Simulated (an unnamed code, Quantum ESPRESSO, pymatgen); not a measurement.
# How much do settings and programs move the PBE cell of TiO2 (Anatase)?

A determination of TiO2 (Anatase) (doi:10.1524/zkri.1972.136.3-4.273, 1972; from the Crystallography Open Database) has the symmetry I4_1/amd by its coordinates and, in the standard setting, a = 3.7842 Å, c = 9.5146 Å, at 298.15 K. Of 3 other database entries left by a screen for date, conditions and known doubts (one for each paper, copies merged, outliers from papers on other subjects dropped), 3 agree within 0.3 % on the edges; their volumes differ by 0.0 to +0.1 %. The database also has entries of this formula in P4_2/mnm, Pbca and Pbcn, which weren't examined. The runs start from another database entry of the same phase, one of these (a = 3.7850 Å, c = 9.5196 Å). The calculations give a static lattice, without the thermal and zero-point expansion that the measured cell holds, so a cell somewhat smaller than measured can be the better one. Before PBE is judged against this, how far do numerical settings and the program move its result?

Method: plane-wave DFT, scalar-relativistic, without spin-orbit coupling; levels PBE, program as each step says, in the unnamed code.

**1. The starting structure**

Symmetry: I4_1/amd, No. 141, tetragonal system. The conventional cell has a = 3.785 Å, b = 3.785 Å, c = 9.520 Å, α = 90.00°, β = 90.00°, γ = 90.00°. Nearest to Ti lie 6 O at 1.93 to 2.00 Å. Nearest to O lie 3 Ti at 1.93 to 2.00 Å. Farther neighbours and most contacts between anions are not listed.

**2. PBE, the base run**

PBE is the base level; it sets the cell against which the other runs are read. The cutoff is 420 eV.

input.yaml reads:

```yaml
crystal:
  lattice:
    - [-1.8925, 1.8925, 4.7598]
    - [1.8925, -1.8925, 4.7598]
    - [1.8925, 1.8925, -4.7598]
  atoms:
    - { symbol: Ti, position: [0.0, 0.0, 0.0] }
    - { symbol: Ti, position: [0.75, 0.25, 0.5] }
    - { symbol: O, position: [0.21017, 0.21017, 0.0] }
    - { symbol: O, position: [0.96017, 0.46017, 0.5] }
    - { symbol: O, position: [0.53983, 0.03983, 0.5] }
    - { symbol: O, position: [0.78983, 0.78983, 0.0] }
kpoints:
  mp_grid: { grid: [10, 10, 10] }
scf:
  occupations: { method: fermi_dirac, width: 0.05 }
hamiltonian:
  xc: pbe
  pseudopotentials: { kind: paw, paw: { folder: soft_1 } }
relax:
  f_tol: 0.01
  max_steps: 60
  cell: { stress_tol: 0.02 }
output:
  forces: true
  stress: true
  write_density: true
  write_potential: true
  elf: true
  volumetric_format: npy
```

The run is started by

```console
$ dft run input.yaml --threads 4 --pin off --max-ram 10240MiB --backend cpu --events-out ev --progress --plain --runs-dir out
```

Numbers of over 12 decimals in the logs are rounded to 6 here.

The log of the run:

```text
Engine: dft, aarch64-unknown-linux-gnu
Pseudopotentials: kind: paw
Pseudopotential: Ti, paw, valence charge 12, recommended cutoff 420 eV (normal), soft_1/Ti.paw
Pseudopotential: O, paw, valence charge 6, recommended cutoff 420 eV (normal), soft_1/O.paw
Functional definition: PBE
  parameter kappa = 0.804
  parameter beta = 0.066725
  exchange = pbe_x(kappa = kappa, mu = beta*pi^2/3)
  correlation = pbe_c(beta = beta)
Crystal: 6 atoms, lattice volume = 68.190 Å³
Basis set: ecut = 420 eV, 1323 PW (Γ), exchange–correlation on 80×80×80 points (8 copies of the dense FFT grid, shifted against one another)
Bands: 30, of which v1, the nominal top of the filled ones, is band 24 counted from 1 (23 counted from 0)
Symmetry: 16 space group operations
Space group: I41/amd (ITA 141), of the structure as read, at distance tolerance 4.1e-5 Å
k-points: 102 of 1000
Non-local potential: Ti, projectors of the file, l = 0: 3, l = 1: 2, l = 2: 3, l = 3: 1
Non-local potential: O, projectors of the file, l = 0: 2, l = 1: 2, l = 2: 1
PAW form: soft (Blöchl's): semilocal exchange-correlation on the pseudo side does not see the compensation charge
PAW one-centre angular grid: Ti, 590 points (default); XC on 64 Gauss nodes
PAW one-centre angular grid: O, 110 points (default); XC on 64 Gauss nodes
Initial density: superposition of atomic densities (chi_scale 0.1, normalization cell, long waves kept (reshape's long-wave potential 0.00 eV rms))
Initial wavefunctions: pseudopotential atomic-orbital guess
Functional: x = pbe(κ = 0.804, μ = 0.219515), c = pbe(β = 0.066725)
SCF iter   1: F=—  HF=-7277.886948 eV  |F-HF|=—  |Δ(HF+E_count)|=         —  Δρ=6.22e-2  dr2=2.82e0  ethr=3.10e-3  ⟨swp⟩=4.9  Hψ=10684  notcnv=0
preconditioner: auto → none  [insulator: Δε(μ)=2.274 eV  Ē_g=9.794 eV  σ=0.050 eV  W_gap=1.00  n_scr=14 (ndim 8)  ℏωp=25.4 eV  f_vac=0.000  D(μ)=0.00/eV (n_scr^D=0)  ε∞_Penn≈7.7]
SCF iter   2: F=—  HF=-7277.403374 eV  |F-HF|=—  |Δ(HF+E_count)|=   4.84e-1  Δρ=2.55e-2  dr2=2.32e-1  ethr=3.10e-3  ⟨swp⟩=2.0  Hψ=5875  notcnv=0  defer=162
SCF iter   3: F=—  HF=-7277.470089 eV  |F-HF|=—  |Δ(HF+E_count)|=   6.67e-2  Δρ=8.18e-3  dr2=3.41e-2  ethr=4.84e-4  ⟨swp⟩=2.5  Hψ=4196  notcnv=0  defer=162
SCF iter   4: F=—  HF=-7277.483526 eV  |F-HF|=—  |Δ(HF+E_count)|=   1.34e-2  Δρ=8.14e-4  dr2=2.21e-4  ethr=7.11e-5  ⟨swp⟩=2.0  Hψ=4740  notcnv=0  defer=162
SCF iter   5: F=—  HF=-7277.483647 eV  |F-HF|=—  |Δ(HF+E_count)|=   1.21e-4  Δρ=1.48e-4  dr2=7.19e-6  ethr=4.61e-7  ⟨swp⟩=2.0  Hψ=5334  notcnv=0  defer=162
SCF iter   6: F=—  HF=-7277.483643 eV  |F-HF|=—  |Δ(HF+E_count)|=   4.31e-6  Δρ=2.42e-5  dr2=2.23e-7  ethr=1.50e-8  ⟨swp⟩=2.3  Hψ=4855  notcnv=0  defer=162
SCF iter   7: F=-7277.483643 eV  HF=-7277.483643 eV  |F-HF|=3.74e-9  |Δ(HF+E_count)|=   1.81e-7  Δρ=3.26e-6  dr2=3.61e-9  ethr=2.08e-10  ⟨swp⟩=8.0  Hψ=17734  notcnv=0
SCF 1 converged in 7 iterations: F = -7277.483643 eV  dr2 = 3.61e-9
  greatest PAW one-centre occupation: 0.999 electrons in one spin orbital (limit 2), on the Ti atom at site 1 (counted from 0), in its partial waves of l = 0
relax step   1: F+E_penalty+E_count = -7277.48364275 eV  Δ(F+E_penalty+E_count) = +0.000e0 eV  max|allowed force component| = 2.025e-1 eV/Å  Δτ_max = 0.0000 Å  P = +3.938 GPa  Ω = 68.190 Å³  (7 SCF iters, dr2 threshold 1.00e-7 eV, accepted)
[... from here on, the SCF cycles and remarks between the steps are left out ...]
relax step   2: F+E_penalty+E_count = -7277.50618468 eV  Δ(F+E_penalty+E_count) = -2.254e-2 eV  max|allowed force component| = 1.249e-1 eV/Å  Δτ_max = 0.0165 Å  P = +1.112 GPa  Ω = 69.304 Å³  energy of the carried Pulay correction = -2.790e-3 eV  (6 SCF iters, dr2 threshold 6.00e-7 eV, accepted)
relax step   3: F+E_penalty+E_count = -7277.51015403 eV  Δ(F+E_penalty+E_count) = -3.969e-3 eV  max|allowed force component| = 1.964e-3 eV/Å  Δτ_max = 0.0170 Å  P = -0.086 GPa  Ω = 69.951 Å³  energy of the carried Pulay correction = -4.392e-3 eV  (5 SCF iters, dr2 threshold 6.00e-7 eV, accepted)
relax step   4: F+E_penalty+E_count = -7277.51021474 eV  Δ(F+E_penalty+E_count) = -6.071e-5 eV  max|allowed force component| = 1.246e-3 eV/Å  Δτ_max = 0.0005 Å  P = -0.010 GPa  Ω = 69.933 Å³  energy of the carried Pulay correction = -4.347e-3 eV  (5 SCF iters, dr2 threshold 3.27e-8 eV, accepted)
relax step   5: F+E_penalty+E_count = -7277.51021996 eV  Δ(F+E_penalty+E_count) = -5.216e-6 eV  max|allowed force component| = 6.185e-4 eV/Å  Δτ_max = 0.0003 Å  P = +0.003 GPa  Ω = 69.933 Å³  energy of the carried Pulay correction = -4.345e-3 eV  (5 SCF iters, dr2 threshold 2.85e-9 eV, accepted)
relax step   6: F+E_penalty+E_count = -7277.51546803 eV  Δ(F+E_penalty+E_count) = -5.248e-3 eV  max|allowed force component| = 1.590e-3 eV/Å  Δτ_max = 0.0000 Å  P = +0.142 GPa  Ω = 69.933 Å³  stress off target by 2.36e-1 GPa  SCF on the basis re-selected at this cell (its energy is not comparable with the rows above)  (7 SCF iters)
relax step   7: F+E_penalty+E_count = -7277.51535252 eV  Δ(F+E_penalty+E_count) = +1.155e-4 eV  max|allowed force component| = 5.424e-4 eV/Å  Δτ_max = 0.0015 Å  P = +0.006 GPa  Ω = 69.999 Å³  energy of the carried Pulay correction = -1.755e-4 eV  (4 SCF iters, dr2 threshold 1.39e-7 eV, accepted)
relax step   8: F+E_penalty+E_count = -7277.51556426 eV  Δ(F+E_penalty+E_count) = -2.117e-4 eV  max|allowed force component| = 6.131e-4 eV/Å  Δτ_max = 0.0000 Å  P = +0.008 GPa  Ω = 69.999 Å³  stress off target by 2.52e-2 GPa  SCF on the basis re-selected at this cell (its energy is not comparable with the rows above)  (7 SCF iters)
relax step   9: F+E_penalty+E_count = -7277.51555233 eV  Δ(F+E_penalty+E_count) = +1.194e-5 eV  max|allowed force component| = 1.089e-5 eV/Å  Δτ_max = 0.0001 Å  P = -0.000 GPa  Ω = 70.004 Å³  energy of the carried Pulay correction = -1.270e-5 eV  (5 SCF iters, dr2 threshold 1.59e-9 eV, accepted)
relax step  10: F+E_penalty+E_count = -7277.51555910 eV  Δ(F+E_penalty+E_count) = -6.775e-6 eV  max|allowed force component| = 7.082e-6 eV/Å  Δτ_max = 0.0000 Å  P = +0.000 GPa  Ω = 70.004 Å³  stress off target by 1.62e-3 GPa  SCF on the basis re-selected at this cell (its energy is not comparable with the rows above)  (5 SCF iters)
basis re-selected at this cell: Δ(F+E_penalty+E_count) = -6.775e-6 eV, ΔP = +0.000 GPa vs the last step (what re-selecting the basis moved, of the pressure what is left beyond the Pulay correction that the steps carried, after the strain that the cell walked since its last selection, with what the two solves' SCF thresholds leave and, on support functions, any second-order correction that the steps lacked; it is no m [...]
SCF converged after 5 iterations
Free energy (F): -7277.515559 eV
Harris-Foulkes:  -7277.515559 eV  (|F-HF|=9.09e-12)
Internal energy: -7277.515559 eV  (E = F + TS)
E sigma→0 (E₀):  -7277.515559 eV
Fermi energy:    8.017725 eV
--- Per-component energies (eV) ---
  E_band       = -474.693437
  E_kinetic    = 1230.413310
  E_local      = -3725.152203  (includes V_loc(G=0)·N_el)
  E_nonlocal   = 322.668285
  E_hartree    = 1433.788217
  E_xc         = -520.005222
  E_vxc        = -658.008889  (∫ρ·V_xc dr)
  E_paw        = -2729.679667  (= ΣΔE_a)
  E_vpaw       = -512.193368  (= ΣTr[D̂ρ^β])
  E_aug_tail   = 0.002954  (compensation charges beyond the density's cutoff)
  E_ewald      = -3289.551232
  E_smearing   = -0.000000  (= −TS)
  E_closure    = 0.000000  (closes the sum)
  Σ components = -7277.515559   (vs F -7277.515559, Δ=0.00e0)
--- Forces (eV/Å), atoms counted from 1 ---
  atom   1  Ti    -0.00000000    -0.00000000     0.00000000
  atom   2  Ti     0.00000000    -0.00000000     0.00000000
  atom   3  O     -0.00000000     0.00000000    -0.00000708
  atom   4  O      0.00000000     0.00000000    -0.00000708
  atom   5  O      0.00000000     0.00000000     0.00000708
  atom   6  O      0.00000000     0.00000000     0.00000708
  max |Σ_I F_I| component: 4.12e-18 eV/Å
--- Stress (GPa, compression-positive) ---
       -0.000753       0.000000       0.000000
        0.000000      -0.000753       0.000000
       -0.000000      -0.000000       0.001616
  P = ⅓ Tr σ = 0.0000 GPa (0.000 kbar)
--- Band table (eV; the first three rows and the last of 102) ---
  k-point 0: bands = [... 20 lower, 6.1091, 6.1196, 6.4854, 6.4854, 9.0316, 9.6965, 10.8892, 10.8892, ... 2 higher]
  k-point 1: bands = [... 20 lower, 5.9104, 6.0269, 6.1662, 6.6006, 9.4396, 9.7590, 10.4659, 10.6682, ... 2 higher]
  k-point 2: bands = [... 20 lower, 5.3366, 5.7767, 6.3125, 6.7056, 9.7936, 10.0200, 10.1882, 10.4921, ... 2 higher]
  k-point 101: bands = [... 20 lower, 5.6688, 5.6688, 6.8031, 6.8031, 9.3534, 9.3534, 10.6126, 10.6126, ... 2 higher]
--- Relaxed structure (7 steps of the walk, 7 accepted, 3 SCFs on fresh bases) ---
  F+E_penalty+E_count = -7277.51555910 eV   max|allowed force component| = 7.082e-6 eV/Å   (the final SCF, on the basis selected at the relaxed cell)
  cell:  # Å, volume = 70.0035 Å³
    - [-1.899212, 1.899212, 4.851911]
    - [1.899212, -1.899212, 4.851911]
    - [1.899212, 1.899212, -4.851911]
  atoms:
    - { symbol: Ti, position: [0, 0, 0] }
    - { symbol: Ti, position: [0.75, 0.25, 0.5] }
    - { symbol: O, position: [0.206401, 0.206401, 0] }
    - { symbol: O, position: [0.956401, 0.456401, 0.5] }
    - { symbol: O, position: [0.543599, 0.043599, 0.5] }
    - { symbol: O, position: [0.793599, 0.793599, 0] }
```

Elapsed: 36 s, on 4 threads of Arm Neoverse V1, shared host; peak memory 0.52 GiB.

Relaxation path:

```csv
step,energy less that of the first step (eV),largest force component (eV/Å),pressure (GPa),volume (Å³)
1,0.0000,0.2025,3.94,68.19
2,-0.0225,0.1249,1.11,69.30
3,-0.0265,0.0020,-0.09,69.95
4,-0.0266,0.0012,-0.01,69.93
5,-0.0266,0.0006,0.00,69.93
6*,-0.0318,0.0016,0.14,69.93
7,-0.0317,0.0005,0.01,70.00
8*,-0.0319,0.0006,0.01,70.00
9,-0.0319,0.0000,0.00,70.00
10*,-0.0319,0.0000,0.00,70.00
```

Relaxation steps marked * repeat the geometry before them on a plane-wave basis chosen anew for their cell, so energy and pressure can jump there.

Forces are held to the 16 operations that the run works with; a distortion that breaks them can't arise in this run.

| conventional cell, symmetrised | before | after | change |
| --- | --- | --- | --- |
| a (Å) | 3.785 | 3.798 | +0.4 % |
| b (Å) | 3.785 | 3.798 | +0.4 % |
| c (Å) | 9.520 | 9.704 | +1.9 % |
| volume (Å³/atom) | 11.36 | 11.67 | +2.7 % |

The atoms that moved most (Å, as changes of fractional coordinates times the final cell):

| atom | dx | dy | dz | length |
| --- | --- | --- | --- | --- |
| O5 | 0.000 | 0.000 | 0.037 | 0.037 |
| O3 | 0.000 | 0.000 | -0.037 | 0.037 |
| O6 | 0.000 | 0.000 | 0.037 | 0.037 |
| O4 | 0.000 | 0.000 | -0.037 | 0.037 |

The relaxed structure:

```cif
data_structure
_symmetry_space_group_name_H-M 'P 1'
_symmetry_Int_Tables_number 1
_cell_length_a 5.5457
_cell_length_b 5.5457
_cell_length_c 5.5457
_cell_angle_alpha 139.946
_cell_angle_beta 139.946
_cell_angle_gamma 57.936
_cell_volume 70.00
loop_
_atom_site_label
_atom_site_type_symbol
_atom_site_fract_x
_atom_site_fract_y
_atom_site_fract_z
_atom_site_occupancy
Ti1 Ti 0.00000 0.00000 0.00000 1
Ti2 Ti 0.75000 0.25000 0.50000 1
O3 O 0.20640 0.20640 0.00000 1
O4 O 0.95640 0.45640 0.50000 1
O5 O 0.54360 0.04360 0.50000 1
O6 O 0.79360 0.79360 0.00000 1
```

Conventional cell: a = 3.7984 Å (+0.38 %), c = 9.7038 Å (+1.99 %); volume 11.667 Å³ an atom.

PBE: volume error +2.8 %.

**3. PBE, k-mesh 8×8×8**

This run takes the base input with another k-mesh, to see whether the cell has converged in Brillouin-zone sampling.

Changes to input.yaml since step 2:

```diff
@@ -13,3 +13,3 @@
 kpoints:
-  mp_grid: { grid: [10, 10, 10] }
+  mp_grid: { grid: [8, 8, 8] }
 scf:
@@ -26,5 +26 @@
   stress: true
-  write_density: true
-  write_potential: true
-  elf: true
-  volumetric_format: npy
```

The log of the run:

```text
[...]
cell:  # Å, volume = 70.0034 Å³
    - [-1.899220, 1.899220, 4.851865]
    - [1.899220, -1.899220, 4.851865]
    - [1.899220, 1.899220, -4.851865]
  atoms:
    - { symbol: Ti, position: [0, 0, 0] }
    - { symbol: Ti, position: [0.75, 0.250000, 0.5] }
    - { symbol: O, position: [0.206403, 0.206403, 0] }
    - { symbol: O, position: [0.956403, 0.456403, 0.5] }
    - { symbol: O, position: [0.543597, 0.043597, 0.5] }
    - { symbol: O, position: [0.793597, 0.793597, 0] }
[key lines of the parts left out:]
SCF converged after 5 iterations
Free energy (F): -7277.515582 eV
Fermi energy:    8.008284 eV
P = ⅓ Tr σ = 0.0001 GPa (0.001 kbar)
```

Run time: 15 s. Hardware: 4 threads; peak memory 0.43 GiB; 58 s of CPU time.

Conventional cell: a = 3.7984 Å (+0.38 %), c = 9.7037 Å (+1.99 %); volume 11.667 Å³ an atom.

PBE, k-mesh 8×8×8: volume error +2.8 %, against +2.8 % for PBE; the edges move by 0.00 % at most.

**4. PBE, cutoff 600 eV**

This run takes the base input with another plane-wave cutoff. Stress converges more slowly with the basis than energy does, so cells feel a low cutoff first.

Changes to input.yaml since step 3:

```diff
@@ -13,3 +13,3 @@
 kpoints:
-  mp_grid: { grid: [8, 8, 8] }
+  mp_grid: { grid: [10, 10, 10] }
 scf:
@@ -26 +26,3 @@
   stress: true
+basis:
+  ecutwfc: 600
```

The log of the run:

```text
[...]
Crystal: 6 atoms, lattice volume = 68.190 Å³
Basis set: ecut = 600 eV, 2299 PW (Γ), FFT grids on a1+a3, a2+a3, a3, exchange–correlation on 64×64×90 points (8 copies of the dense FFT grid, shifted against one another)
Bands: 30, of which v1, the nominal top of the filled ones, is band 24 counted from 1 (23 counted from 0)
Symmetry: 16 space group operations
[...]
cell:  # Å, volume = 70.0026 Å³
    - [-1.899299, 1.899299, 4.851410]
    - [1.899299, -1.899299, 4.851410]
    - [1.899299, 1.899299, -4.851410]
  atoms:
    - { symbol: Ti, position: [0, 0, 0] }
    - { symbol: Ti, position: [0.750000, 0.25, 0.500000] }
    - { symbol: O, position: [0.206417, 0.206417, 0] }
    - { symbol: O, position: [0.956417, 0.456417, 0.500000] }
    - { symbol: O, position: [0.543583, 0.043583, 0.500000] }
    - { symbol: O, position: [0.793583, 0.793583, 0] }
[key lines of the parts left out:]
SCF converged after 6 iterations
Free energy (F): -7277.534429 eV
Fermi energy:    8.017367 eV
P = ⅓ Tr σ = 0.0042 GPa (0.042 kbar)
```

Wall time 26 s (4 threads); peak memory 0.62 GiB.

Conventional cell: a = 3.7986 Å (+0.38 %), c = 9.7028 Å (+1.98 %); volume 11.667 Å³ an atom.

PBE, cutoff 600 eV: volume error +2.8 %, against +2.8 % for PBE; the edges move by 0.01 % at most.

**5. PBE, k-mesh 13×13×13**

This run takes the base input with another k-mesh, to see whether the cell has converged in Brillouin-zone sampling.

Changes to input.yaml since step 4:

```diff
@@ -13,3 +13,3 @@
 kpoints:
-  mp_grid: { grid: [10, 10, 10] }
+  mp_grid: { grid: [13, 13, 13] }
 scf:
@@ -26,3 +26 @@
   stress: true
-basis:
-  ecutwfc: 600
```

The log of the run:

```text
[...]
Crystal: 6 atoms, lattice volume = 68.190 Å³
Basis set: ecut = 420 eV, 1323 PW (Γ), FFT grids on a1+a3, a2+a3, a3, exchange–correlation on 54×54×80 points (8 copies of the dense FFT grid, shifted against one another)
Bands: 30, of which v1, the nominal top of the filled ones, is band 24 counted from 1 (23 counted from 0)
Symmetry: 16 space group operations
[...]
cell:  # Å, volume = 70.0036 Å³
    - [-1.899213, 1.899213, 4.851912]
    - [1.899213, -1.899213, 4.851912]
    - [1.899213, 1.899213, -4.851912]
  atoms:
    - { symbol: Ti, position: [0, 0, 0] }
    - { symbol: Ti, position: [0.75, 0.250000, 0.5] }
    - { symbol: O, position: [0.206401, 0.206401, 0] }
    - { symbol: O, position: [0.956401, 0.456401, 0.5] }
    - { symbol: O, position: [0.543599, 0.043599, 0.5] }
    - { symbol: O, position: [0.793599, 0.793599, 0] }
[key lines of the parts left out:]
SCF converged after 5 iterations
Free energy (F): -7277.515619 eV
Fermi energy:    8.025196 eV
P = ⅓ Tr σ = 0.0001 GPa (0.001 kbar)
```

It took 51 s on 4 threads; peak memory 0.6 GiB; 3.3 min of CPU time.

Conventional cell: a = 3.7984 Å (+0.38 %), c = 9.7038 Å (+1.99 %); volume 11.667 Å³ an atom.

PBE, k-mesh 13×13×13: volume error +2.8 %, against +2.8 % for PBE; the edges move by 0.00 % at most.

(Part 1 of 2 ends here.)

[Logs are printed without paths, hosts, clocks, repeated set-up lines and the standing remarks that a program may print on its own settings, such as how far it seeks lower states.]

[Hosts, paths, dates, database ids (printed as entryN), source tags and the programs' standing remarks are cut or masked in the printed files.]

[Quantum ESPRESSO's closing line is left out.]

[This study's Quantum ESPRESSO runs used version 7.5.]
